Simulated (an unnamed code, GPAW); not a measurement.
# How TlS3Br (model structure) absorbs and reflects light, part 2 of 3

Aim: the dielectric function of TlS3Br (model structure), and the optical constants that follow from it. The cell was made here by substitution or stacking, whether or not such a phase is known. It was built so: All I replaced by Br and O replaced by S in the R3m structure of TlIO3. The cell is first relaxed with the unnamed code.

GPAW 26.7.0; DFT, PBE, plane-wave PAW (GPAW data sets), scalar-relativistic, RPA, optical limit.

So far: Starting point; Relaxation.

## 3. Ground state

First the ground state: is it a metal or has it a gap?

This step: DFT, PBE, plane-wave PAW (GPAW data sets), scalar-relativistic, ground state (GPAW 26.7.0).

gs.py reads:

```python
from ase import Atoms
from ase.dft.bandgap import bandgap
from gpaw import GPAW, PW, FermiDirac

atoms = Atoms(['Tl', 'Br', 'S', 'S', 'S'],
              cell=[[3.85190443, 2.22389806, 3.33192196],
                    [-3.85190443, 2.22389806, 3.33192196],
                    [0.00000000, -4.44779612, 3.33192195]],
              scaled_positions=[[0.94635365, 0.94635365, 0.94635365],
                                [0.64177659, 0.64177659, 0.64177659],
                                [0.34122635, 0.34122635, 0.06711708],
                                [0.34122635, 0.06711708, 0.34122635],
                                [0.06711708, 0.34122635, 0.34122635]],
              pbc=[True, True, True])
atoms.calc = GPAW(mode=PW(400), xc='PBE', kpts={'size': (4, 4, 4), 'gamma': True},
                  occupations=FermiDirac(0.05), maxiter=150, txt='gs.txt')
print('energy (eV)', atoms.get_potential_energy())
print('Fermi level (eV)', atoms.calc.get_fermi_level())
print('valence electrons', atoms.calc.get_number_of_electrons())
print('gap (eV)', bandgap(atoms.calc, output=None)[0])
print('direct gap (eV)', bandgap(atoms.calc, direct=True, output=None)[0])
atoms.calc.write('gs.gpw')
```

Launch:

```console
OMP_NUM_THREADS=1 python gs.py
```

Numbers of over 12 decimals in the logs are rounded to 6 here.

Log:

```text
__  _  _
 | _ |_)|_||  |
 |__||  | ||/\| - 26.7.0

Versions:
  Python: 3.12.14
  ASE:    3.29.0
  Numpy:  2.5.5
  Scipy:  1.18.1
  Libxc:  7.0.0

Input parameters:
  mode=PW(ecut=400.0),
  kpts=MonkhorstPack(size=(4, 4, 4), gamma=True),
  maxiter=150,
  occupations=Occupations(name='fermi-dirac', width=0.05, fixmagmom=False),
  xc=XC(name='PBE')

Diagonalizing LCAO Hamiltonian
Converting LCAO to pw mode

          Tl

          Br

           S
       S    S

Atoms  # Å, Bohr magnetons
|   | symbol |         x |         y |        z |    initial magnetic moments |
| 0 |     Tl | -0.000000 |  0.000000 | 9.459530 | ( 0.0000,  0.0000,  0.0000) |
| 1 |     Br | -0.000000 | -0.000000 | 6.415049 | ( 0.0000,  0.0000,  0.0000) |
| 2 |      S | -0.000000 |  1.219182 | 2.497508 | ( 0.0000,  0.0000,  0.0000) |
| 3 |      S |  1.055843 | -0.609591 | 2.497508 | ( 0.0000,  0.0000,  0.0000) |
| 4 |      S | -1.055843 | -0.609591 | 2.497508 | ( 0.0000,  0.0000,  0.0000) |

Unit cell  # Å
| periodic |         x |         y |        z |  lengths |    angles |
|      yes |  3.851904 |  2.223898 | 3.331922 | 5.557391 | 87.754205 |
|      yes | -3.851904 |  2.223898 | 3.331922 | 5.557391 | 87.754205 |
|      yes |  0.000000 | -4.447796 | 3.331922 | 5.557391 | 87.754205 |

Number of symmetries: 2
Symmetry operations  # r_c * U_cc + t_c -> r_c
|   | kind |            matrix            |
| 0 |  E   |  1, 0, 0,  0, 1, 0,  0, 0, 1 |
| 1 |  σ   |  0, 1, 0,  1, 0, 0,  0, 0, 1 |

BZ-sampling:
  Number of BZ points: 64
  Number of IBZ points: 24

  Monkhorst-Pack size: [4, 4, 4]
  Monkhorst-Pack shift: [0.125, 0.125, 0.125]

K-points  # in reciprocal-cell coordinates
|     |                                coordinates |     weight |
|   0 | (  0.00000000,   0.00000000,   0.00000000) | 0.01562500 |
|   1 | (  0.00000000,   0.00000000,   0.25000000) | 0.03125000 |
|   2 | (  0.00000000,   0.00000000,   0.50000000) | 0.01562500 |
|   3 | (  0.25000000,  -0.25000000,   0.00000000) | 0.03125000 |
|   4 | (  0.25000000,  -0.25000000,   0.25000000) | 0.06250000 |
|   5 | (  0.25000000,  -0.25000000,   0.50000000) | 0.03125000 |
|   6 | (  0.25000000,   0.00000000,  -0.25000000) | 0.06250000 |
|   7 | (  0.25000000,   0.00000000,   0.00000000) | 0.06250000 |
|   8 | (  0.25000000,   0.00000000,   0.25000000) | 0.06250000 |
|   9 | (  0.25000000,   0.00000000,   0.50000000) | 0.06250000 |
| ... |                                            |            |
|  23 | (  0.50000000,   0.50000000,   0.50000000) | 0.01562500 |

Plane wave coefficients: 3129
Cutoff: 400.0 eV

Spin-components: 1 (collinear spins)
Bands:           25
Projectors:      26
Spin-degeneracy: 2
Datatype:        complex128

Parallelization:
  kpt:    1
  domain: 1
  band:   1

Density:
  Valence electrons: 38.0
  Components: 1
  Grid points: [27 27 27]
  Charge: 0.0  # |e|

Potential:
  Grid points: [27 27 27]

species:
  Tl:
    name:    Thallium
    id:
    Z:       81.0
    valence: 13
    core:    68
    charge:  0.0  # [|e|]
    compensation charges:
      type: gauss
      rc: 0.38  # [Å]
      lmax: 2
    cutoffs:
      filter: 2.11  # [Å]
      core: 2.55  # [Å]
    projectors
    | kind |    occ | energy [eV] | rcut [Å] |
    |   6s |  2.000 |      -9.493 |    1.212 |
    |   6p |  1.000 |      -2.379 |    1.270 |
    |   5d | 10.000 |     -15.517 |    1.191 |
    |    s |        |      17.718 |    1.212 |
    |    p |        |      24.832 |    1.270 |
    |    d |        |      11.695 |    1.191 |

    Using partial waves for Tl as LCAO basis

  Br:
    name:    Bromine
    id:
    Z:       35.0
    valence: 7
    core:    28
    charge:  0.0  # [|e|]
    compensation charges:
      type: gauss
      rc: 0.35  # [Å]
      lmax: 2
    cutoffs:
      filter: 1.98  # [Å]
      core: 2.38  # [Å]
    projectors
    | kind |    occ | energy [eV] | rcut [Å] |
    |   4s |  2.000 |     -20.121 |    1.111 |
    |   4p |  5.000 |      -7.861 |    1.111 |
    |    s |        |       7.091 |    1.111 |
    |    p |        |      19.351 |    1.111 |
    |    d |        |       0.000 |    1.111 |

    Using partial waves for Br as LCAO basis

  S:
    name:    Sulfur
    id:
    Z:       16.0
    valence: 6
    core:    10
    charge:  0.0  # [|e|]
    compensation charges:
      type: gauss
      rc: 0.24  # [Å]
      lmax: 2
    cutoffs:
      filter: 1.77  # [Å]
      core: 1.66  # [Å]
    projectors
    | kind |    occ | energy [eV] | rcut [Å] |
    |   3s |  2.000 |     -17.254 |    0.974 |
    |   3p |  4.000 |      -7.008 |    0.979 |
    |    s |        |       9.957 |    0.974 |
    |    p |        |      20.203 |    0.979 |
    |    d |        |       0.000 |    0.900 |

    Using partial waves for S as LCAO basis

Reference energy: -653520.087693  # eV

eigensolver:
  PPCG
  Converge bands: occupied
  niter=2

density mixing:
  MSR1-Mixer
  Pratt-step length: 0.05
  Maximum mixing coefficient: 0.75
  Old densities: 10
  SVD Regularization: 0.005
  Good broyden scale: 1.0
  Trust region scale: 1.0
  Backstep threshold: 4.0
  History deletion threshold: 6.0
  Fourier metric: weight=20.0, sigma=0.015

occupation numbers:
  Fermi-Dirac:
    width: 0.0500  # eV

poisson solver:
  ecut: 3200.0  # eV

xc functional:
  name: PBE with 2 nearest neighbor stencil

convergence criteria:
- Maximum [total energy] change in last 3 cyles: 0.0005 eV / valence electron
- Maximum integral of absolute [dens]ity change: 0.0001 electrons / valence electron
- Maximum integral of absolute [eigenst]ate change: 4e-08 eV^2 / valence electron
maximum number of iterations: 150

SCF iterations
|iter     |      energy | eigst |  dens |
|iter:   1||  -16.789654 | -0.06 |       |
|iter:   2||  -16.692276 | -1.63 | -1.11 |
|iter:   3||  -16.049537 | -1.60 | -1.14 |
|iter:   4||  -16.036522 | -2.69 | -1.71 |
|iter:   5||  -16.036805c| -3.83 | -2.15 |
|iter:   6||  -16.036868c| -4.50 | -2.61 |
|iter:   7||  -16.036798c| -5.35 | -3.02 |
|iter:   8||  -16.036799c| -6.64 | -3.77 |
|iter:   9||  -16.036799c| -7.76c| -4.18c|

Converged in 9 steps
Energy contributions relative to reference atoms: (reference = -653520.087693)

Energy contributions:
  Kinetic:          21.898280
  Coulomb:         -22.676932
  Zero:              0.300900
  External:          0.000000
  Xc:              -15.559047
  Entropy:          -0.000000
  Spinorbit:         0.000000
  ----------------------------
  Free energy:     -16.036799
  Extrapolated:    -16.036799

dipole moment: (-0.000000, 0.000000, 10.121357)  # |e|*Ang

Fermi level: 2.049
Eigenvalues  # (at kpt = [0.000, 0.000, 0.000])
| band index |      eig [eV] | occ [0-2] |
|          0 |       -15.499 |     2.000 |
|        ... |               |           |
|         11 |        -2.782 |     2.000 |
|         12 |        -2.782 |     2.000 |
|         13 |        -1.948 |     2.000 |
|         14 |         0.340 |     2.000 |
|         15 |         0.340 |     2.000 |
|         16 |         0.580 |     2.000 |
|         17 |         0.696 |     2.000 |
|         18 |         0.696 |     2.000 |
|         19 |         2.902 |     0.000 |
|         20 |         3.937 |     0.000 |
|         21 |         3.937 |     0.000 |
|         22 |         5.820 |     0.000 |
|         23 |         5.820 |     0.000 |
|         24 |         6.448 |     0.000 |

Gap: 1.600 eV
Transition (v -> c):
  (s=0, k=23, n=18, [0.50, 0.50, 0.50]) -> (s=0, k=14, n=19, [0.50, 0.00, 0.00])
Direct/indirect transitions are different
Direct gap: 1.742 eV
Transition at: (s=0, k=2, n=18, [0.00, 0.00, 0.50])

--- standard output ---
energy (eV) -16.036799
Fermi level (eV) 2.049486
valence electrons 38.0
gap (eV) 1.600070
direct gap (eV) 1.741885
```

Hardware: 1 thread of Arm Neoverse V2, shared host.

This step gave:

| Property | Result |
| --- | --- |
| energy | -16.04 eV |
| Fermi energy | 2.049 eV |
| gap on the k-mesh | 1.600 eV |
| direct gap on the mesh | 1.742 eV |
| electrons | 38 |

There is a gap, 1.60 eV on this mesh (points off the mesh can give less), so no carriers' term is needed.

## 4. Bands for the response

At the fixed density, many empty bands are solved on the mesh of the response, since the spectrum sums over them.

This step: DFT, PBE, plane-wave PAW (GPAW data sets), scalar-relativistic, bands at fixed density (GPAW 26.7.0).

nscf.py reads:

```python
from ase.dft.bandgap import bandgap
from gpaw import GPAW, FermiDirac

calc = GPAW('gs.gpw').fixed_density(kpts={'size': (6, 6, 6), 'gamma': True}, nbands=80, convergence={'bands': 74},
                                    occupations=FermiDirac(0.001), txt='nscf.txt')
print('gap (eV)', bandgap(calc, output=None)[0])
print('direct gap (eV)', bandgap(calc, direct=True, output=None)[0])
print('top band over the Fermi level (eV)', min(calc.get_eigenvalues(kpt=k)[73] for k in range(len(calc.get_ibz_k_points()))) - calc.get_fermi_level())
calc.write('full.gpw', mode='all')
```

Launch:

```console
OMP_NUM_THREADS=1 python nscf.py
```

Log:

```text
Diagonalizing LCAO Hamiltonian
Converting LCAO to pw mode
convergence criteria:
- Maximum integral of absolute [eigenst]ate change: 4e-08 eV^2 / valence electron
maximum number of iterations: 150

SCF iterations
|iter     |      energy | eigst |  dens |
|iter:   1||             | +3.51 |       |
|iter:   2||             | +2.33 |       |
|iter:   3||             | +1.45 |       |
|iter:   4||             | +0.56 |       |
|iter:   5||             | -0.07 |       |
|iter:   6||             | -0.60 |       |
|iter:   7||             | -1.12 |       |
|iter:   8||             | -1.61 |       |
|iter:   9||             | -2.13 |       |
|iter:  10||             | -2.65 |       |
|iter:  11||             | -3.20 |       |
|iter:  12||             | -3.72 |       |
|iter:  13||             | -4.27 |       |
|iter:  14||             | -4.81 |       |
|iter:  15||             | -5.35 |       |
|iter:  16||             | -5.89 |       |
|iter:  17||             | -6.41 |       |
|iter:  18||             | -6.86 |       |
|iter:  19||             | -7.16 |       |
|iter:  20||             | -7.49c|       |
SCF steps: 20
  __  _  _
 | _ |_)|_||  |
 |__||  | ||/\| - 26.7.0

Versions:
  Python: 3.12.14
  ASE:    3.29.0
  Numpy:  2.5.5
  Scipy:  1.18.1
  Libxc:  7.0.0

Input parameters:
  mode=PW(ecut=400.0),
  convergence={'bands': 74},
  gpts=array([27, 27, 27]),
  kpts=MonkhorstPack(size=(6, 6, 6), gamma=True),
  maxiter=150,
  nbands=80,
  occupations=Occupations(name='fermi-dirac', width=0.001, fixmagmom=False),
  parallel={},
  xc=XC(name='PBE')

--- standard output ---
gap (eV) 1.600070
direct gap (eV) 1.741885
top band over the Fermi level (eV) 23.102205
```

## 5. Dielectric function, RPA

Local fields let the induced charge screen the field inside the cell, which as a rule lowers ε, most along directions where the density is uneven.

This step: DFT, PBE, plane-wave PAW (GPAW data sets), scalar-relativistic, RPA, optical limit (GPAW 26.7.0).

df.py reads:

```python
from gpaw.response.df import DielectricFunction

df = DielectricFunction('full.gpw', frequencies={'type': 'nonlinear', 'domega0': 0.03, 'omega2': 8},
                        ecut=50,
                        eta=0.05,
                        nbands=74,
                        txt='df.txt')
for direction in ['x', 'z']:
    df.get_dielectric_function(xc='RPA', direction=direction, filename=f'df_{direction}.csv')
```

Launch:

```console
OMP_NUM_THREADS=1 python df.py
```

Log:

```text
Using integrator: PointIntegrator
NonLinearFrequencyDescriptor(from 0.000 to 42.001 eV, 442 points)
Nonperiodic BCs:  [False False False]
Using integrator: PointIntegrator
NonLinearFrequencyDescriptor(from 0.000 to 42.001 eV, 442 points)
Nonperiodic BCs:  [False False False]

Calculating chi0 body with:
    Ground state adapter containing:
    Number of spins: 1
    Number of kpoints: 216
    Number of irreducible kpoints: 68
    Number of completely occupied states: 19
    Number of partially occupied states: 19

    Linear response parametrization:
    q_c: [0.0, 0.0, 0.0]
    Number of frequency points: 442
    Planewave cutoff: 50.0
    Number of bands: 74
    Number of planewaves: 147
    Broadening (eta): 0.05

Integrating chi0 body.

Symmetries of q_c:
    Direct symmetries (Uq -> q): 2
    Indirect symmetries (TUq -> q): 2
In total 4 allowed symmetries.

68 groups of equivalent kpoints. 68.518519% reduction.

Integral kind: spectral function

Calculating chi0 optical extensions with:
    Ground state adapter containing:
    Number of spins: 1
    Number of kpoints: 216
    Number of irreducible kpoints: 68
    Number of completely occupied states: 19
    Number of partially occupied states: 19

    Linear response parametrization:
    Number of frequency points: 442
    Planewave cutoff: 50.0
    Number of bands: 74
    Number of planewaves: 147
    Broadening (eta): 0.05
Integrating chi0 head and wings.

Symmetries of q_c:
    Direct symmetries (Uq -> q): 2
    Indirect symmetries (TUq -> q): 2
In total 4 allowed symmetries.

68 groups of equivalent kpoints. 68.518519% reduction.

Integral kind: spectral function wings
```

Read-outs, printed or worked out from the files:

| Quantity | Value |
| --- | --- |
| electronic dielectric constant ε∞, mean over x, y and z (by symmetry where fewer were run) | 4.297 |
| centre of weight of the strongest loss peak in the window | 17.78 eV |

Some rows of df_x.csv (energy; Re and Im without local fields; Re and Im with them):

```text
0.000000, 5.777187, -0.000000, 4.359749, 0.000000
0.555532, 5.869294, 0.017184, 4.430629, 0.013260
1.143969, 6.220771, 0.046187, 4.704437, 0.036326
1.768324, 7.364350, 0.285316, 5.629042, 0.240860
2.431988, 9.452340, 2.428335, 7.274444, 2.040580
3.138794, 7.913613, 7.262330, 5.866619, 5.931385
3.893091, 1.017654, 3.588400, -0.672066, 3.240539
4.699832, 4.098056, 1.671091, 1.479345, 0.987407
5.564682, 10.421174, 9.328037, 1.993389, 0.807898
6.494155, 2.513326, 3.003731, 2.619687, 0.862997
7.495775, 2.727204, 7.395743, 3.089036, 3.198609
8.578281, -1.868695, 2.962062, 0.970565, 2.227040
9.751884, -0.211273, 2.636179, 0.986370, 1.414969
11.028587, 0.392478, 2.620141, 0.650117, 1.395920
12.422601, -0.428066, 1.441949, 0.741180, 1.864018
13.950874, -0.086599, 1.088986, 0.435011, 1.507397
15.633783, -0.282985, 0.526298, -0.038917, 1.262133
17.496047, 0.103479, 0.364390, 0.327503, 0.524444
19.567954, 0.309751, 0.239409, 0.437507, 0.408694
21.887015, 0.478386, 0.172825, 0.593520, 0.318119
```

(Part 2 of 3 ends here.)

[Machine, clock and banner lines and Python warnings are left out of the logs.]

[Logs are printed without paths, hosts, clocks, repeated set-up lines and the standing remarks that a program may print on its own settings, such as how far it seeks lower states.]

[Hosts, paths, dates, database ids (printed as entryN), source tags and the programs' standing remarks are cut or masked in the printed files.]
